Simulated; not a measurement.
# MoS2: what the settings do to the optical spectrum

Aim: to see which settings the spectrum of MoS2 depends on, and what each costs.

Method: DFT, PBE, plane-wave PAW, default files, scalar-relativistic, independent-particle optical response without local fields.

Most raw output is cut from this account.

## Step 1: Starting point

The cell holds 3 atoms: 1 Mo and 2 S. Cell: a = 3.171 Å, b = 3.171 Å, c = 29.915 Å, α = 90.0°, β = 90.0°, γ = 60.0°. It derives from MoS2. One layer cut from layered MoS2. Vacuum lies along c. The height across the vacuum is the one that the program set for its solve, not the one typed.

Coordinates:

```cif
data_structure
_symmetry_space_group_name_H-M 'P 1'
_symmetry_Int_Tables_number 1
_cell_length_a 3.1710
_cell_length_b 3.1710
_cell_length_c 29.9150
_cell_angle_alpha 90.000
_cell_angle_beta 90.000
_cell_angle_gamma 60.000
_cell_volume 260.50
loop_
_atom_site_label
_atom_site_type_symbol
_atom_site_fract_x
_atom_site_fract_y
_atom_site_fract_z
_atom_site_occupancy
Mo1 Mo 0.33333 0.33333 0.31853 1
S2 S 0.00000 0.00000 0.26742 1
S3 S 0.66667 0.66667 0.36963 1
```

## Step 2: Relaxation

Spectra hang on bond lengths, so the cell is first brought to its minimum.

This step: DFT, PBE, plane-wave PAW, default files, scalar-relativistic, relaxation.

Input file input.yaml:

```yaml
crystal:
  lattice:
    - [3.171, 0.0, 0.0]
    - [1.5855, 2.74616656, 0.0]
    - [0.0, 0.0, 19.05749833]
  atoms:
    - { symbol: Mo, position: [0.33333333, 0.33333333, 0.5] }
    - { symbol: S, position: [0.0, 0.0, 0.41978227] }
    - { symbol: S, position: [0.66666667, 0.66666667, 0.58021773] }
  periodic: [true, true, false]
kpoints:
  mp_grid: { grid: [10, 10, 1] }
scf:
  occupations: { method: fermi_dirac, width: 0.05 }
hamiltonian:
  xc: pbe
  pseudopotentials: { kind: paw }
output:
  forces: true
  stress: true
relax:
  f_tol: 0.02
  max_steps: 50
  cell: {}
```

The run is started by

```bash
$ dft run input.yaml --threads 4 --pin off --max-ram 8192MiB --backend cpu --events-out ev --progress --plain --runs-dir out
```

Run time: 9.9 s. Hardware: 4 threads of Intel Xeon Platinum 8175M at 2.50GHz (Skylake/Cascade Lake), shared host; peak memory 0.62 GiB.

With the open boundary the program solves in a cell lengthened to 29.9 Å along the normal; volumes below are of that cell.

Relaxation path:

```
step  energy less that of the first step (eV)  largest force component (eV/Å)  volume (Å³)
   1                                   0.0000                          1.1008       260.50
   2                                  -0.0710                          0.1942       261.68
   3                                  -0.0738                          0.0124       262.75
  4*                                  -0.0738                          0.0124       262.75
```

Relaxation steps marked * repeat the geometry before them on a plane-wave basis chosen anew for their cell, so energy and pressure can jump there.

Forces are held to the 12 operations that the run works with; a distortion that breaks them can't arise in this run.

```
cell as run  before  after  change
      a (Å)   3.171  3.185  +0.4 %
      b (Å)   3.171  3.185  +0.4 %
```

The atoms that moved most (Å, along periodic axes as changes of fractional coordinates times the final cell, across vacuum about the mean position):

```
atom     dx     dy      dz  length
  S3  0.000  0.000   0.061   0.061
  S2  0.000  0.000  -0.061   0.061
```

Final coordinates:

```xyz
3
Lattice="3.1847 0.0000 0.0000 1.5923 2.7580 0.0000 0.0000 0.0000 29.9150" Properties=species:S:1:pos:R:3
Mo    1.5923    0.9193    9.5287
S     0.0000    0.0000    7.9385
S     3.1847    1.8387   11.1190
```

The relaxation ends with a largest force component of 0.012 eV/Å.

## Step 3: Spectrum

The spectrum is a sum over vertical transitions between filled and empty bands at the fixed density, so many empty bands are needed.

This step: DFT, PBE, plane-wave PAW, default files, scalar-relativistic, independent-particle optical response without local fields.

Input file input.yaml:

```yaml
crystal:
  lattice:
    - [3.1846569968, 0.0, 0.0]
    - [1.5923284984, 2.7579938616, 0.0]
    - [0.0, 0.0, 18.18]
  atoms:
    - { symbol: Mo, position: [0.3333333333, 0.3333333333, 0.5] }
    - { symbol: S, position: [0.0, 0.0, 0.4125276644] }
    - { symbol: S, position: [0.6666666667, 0.6666666667, 0.5874723356] }
kpoints:
  mp_grid: { grid: [13, 13, 1] }
scf:
  occupations: { method: fermi_dirac, width: 0.1 }
hamiltonian:
  xc: pbe
  pseudopotentials: { kind: paw }
output:
  optics:
    e_range: [0, 12]
    de: 0.05
    sigma: 0.1
    drude_damping: 0.03
    nscf_kmesh: { grid: [24, 24, 1] }
    bands: { spectra_wanted_up_to: 12 }
```

It took 31 s on 4 threads; peak memory 1.3 GiB.

Read-outs, printed or worked out from the files:

```
strongest absorbance peak                           : 4.496 eV
peak absorbance                                     : 21.21 %
bands summed                                        : 48
spectra valid up to                                 : 18.26 eV
program's estimate of the k-sum error in Im epsilon : 0.08 %
electrons in the f-sum                              : 19.72
```

The absorbance of the free sheet, E ∥ x or y has structure finer than the step of the table below, so its rows give means over 0.5 eV, whole bins alone (the curve runs from 0.3 to 12 eV). Peaks (eV: height): 1.25: 15.0, 4.50: 21.2, 5.55: 18.7, 7.55: 13.4, 9.40: 15.1, 10.80: 16.4, 11.20: 16.4.

Table of absorbance of the free sheet, E ∥ x or y by photon energy; means over each step:

```
photon energy (eV)  absorbance of the free sheet, E ∥ x or y (%)
               1.0                                          9.57
               1.5                                          9.15
               2.0                                          6.33
               2.5                                          6.28
               3.0                                          5.73
               3.5                                          6.65
               4.0                                          8.68
               4.5                                          17.9
               5.0                                          13.7
               5.5                                          16.6
               6.0                                          12.4
               6.5                                          7.46
               7.0                                          7.39
               7.5                                          10.2
               8.0                                          7.77
               8.5                                          5.87
               9.0                                          10.0
               9.5                                          12.6
              10.0                                          11.6
              10.5                                          13.7
              11.0                                          15.5
              11.5                                          13.8
```

## Step 4: Biaxial strain, x -2.0 %, y -2.0 %

Deforming the cell changes overlaps and with them gaps and oscillator strengths.

input.yaml: that of step 3 with these lines changed.

```diff
@@ -2,4 +2,4 @@
   lattice:
-    - [3.1846569968, 0.0, 0.0]
-    - [1.5923284984, 2.7579938616, 0.0]
+    - [3.1209638569, 0.0, 0.0]
+    - [1.5604819285, 2.7028339844, 0.0]
     - [0.0, 0.0, 18.18]
```

It took 29 s on 4 threads; peak memory 1.3 GiB.

Read-outs, printed or worked out from the files:

```
strongest absorbance peak                           : 4.765 eV
peak absorbance                                     : 19.81 %
bands summed                                        : 47
spectra valid up to                                 : 18.48 eV
program's estimate of the k-sum error in Im epsilon : 0.07 %
electrons in the f-sum                              : 19.76
```

The atoms keep their fractional positions in the strained cell; they aren't relaxed.

The absorbance of the free sheet has structure finer than the step of the table below, so its rows give means over 0.25 eV, whole bins alone (the curve runs from 0.3 to 12 eV). Peaks (eV: height): base run 1.250: 15.0, 4.500: 21.2, 5.550: 18.7, 7.550: 13.4, 9.400: 15.1, 10.800: 16.4, 11.200: 16.4; biaxial strain, x -2.0 %, y -2.0 % 1.450: 15.4, 4.750: 19.8, 5.650: 18.8, 7.750: 14.0, 9.850: 14.9, 10.200: 14.6, 11.100: 16.6.

The runs together. Absorbance of the free sheet against photon energy; means over each step:

```
photon energy (eV)  base run (%)  biaxial strain, x -2.0 %, y -2.0 % (%)
              0.50          4.73                                    4.17
              0.75          5.70                                    4.40
              1.00          9.16                                    7.24
              1.25          13.5                                    11.0
              1.50          8.42                                    13.7
              1.75          5.99                                    8.65
              2.00          6.30                                    7.40
              2.25          6.71                                    7.85
              2.50          6.33                                    6.61
              2.75          5.58                                    7.24
              3.00          5.72                                    5.67
              3.25          6.40                                    6.68
              3.50          6.72                                    6.08
              3.75          7.89                                    7.05
              4.00          8.26                                    8.60
              4.25          11.3                                    10.4
              4.50          20.1                                    16.1
              4.75          16.1                                    19.0
              5.00          13.2                                    14.5
              5.25          14.6                                    12.8
              5.50          17.3                                    15.9
              5.75          15.7                                    17.0
              6.00          12.0                                    13.7
              6.25          10.1                                    12.2
              6.50          6.90                                    10.4
              6.75          6.64                                    8.53
              7.00          8.16                                    7.60
              7.25          6.96                                    9.57
              7.50          11.8                                    8.43
              7.75          8.44                                    12.4
              8.00          8.07                                    6.98
              8.25          6.80                                    7.48
              8.50          5.60                                    8.78
              8.75          7.09                                    7.20
              9.00          10.3                                    8.29
              9.25          12.9                                    11.4
              9.50          13.0                                    12.4
              9.75          10.9                                    13.2
             10.00          11.6                                    13.3
             10.25          12.2                                    14.1
             10.50          13.4                                    12.8
             10.75          15.8                                    14.5
             11.00          14.9                                    16.1
             11.25          15.8                                    16.0
             11.50          13.8                                    15.2
             11.75          11.9                                    13.1
```

The strongest peak goes from 4.50 to 4.76 eV, at about the same cost.

## Step 5: What came out

```
strongest absorbance peak : 4.50 eV
peak absorbance           : 21.2 %
```

In words: In the base run the highest peak of the absorbance, the carriers’ rise at the lowest energies apart, is 21.2 % of normally incident light, at 4.50 eV (E ∥ x, up to 12 eV). The carriers' damping of 0.03 eV is typed, not computed; it shapes the response at the lowest energies. The run has no spin polarisation; magnetic order or correlation, untested here, could change the spectrum. In the base run the cell is 18.2 Å high, and the in-plane polarisability is (ε − 1) times that height over 4π; a run in another cell uses its own height. The Fermi-Dirac width of 0.1 eV acts as an electron temperature of 1200 K in the carriers' term.

[Logs are printed without paths, hosts, clocks, repeated set-up lines and the standing remarks that a program may print on its own settings, such as how far it seeks lower states.]

[Hosts, paths, dates, database ids (printed as entryN), source tags and the programs' standing remarks are cut or masked in the printed files.]
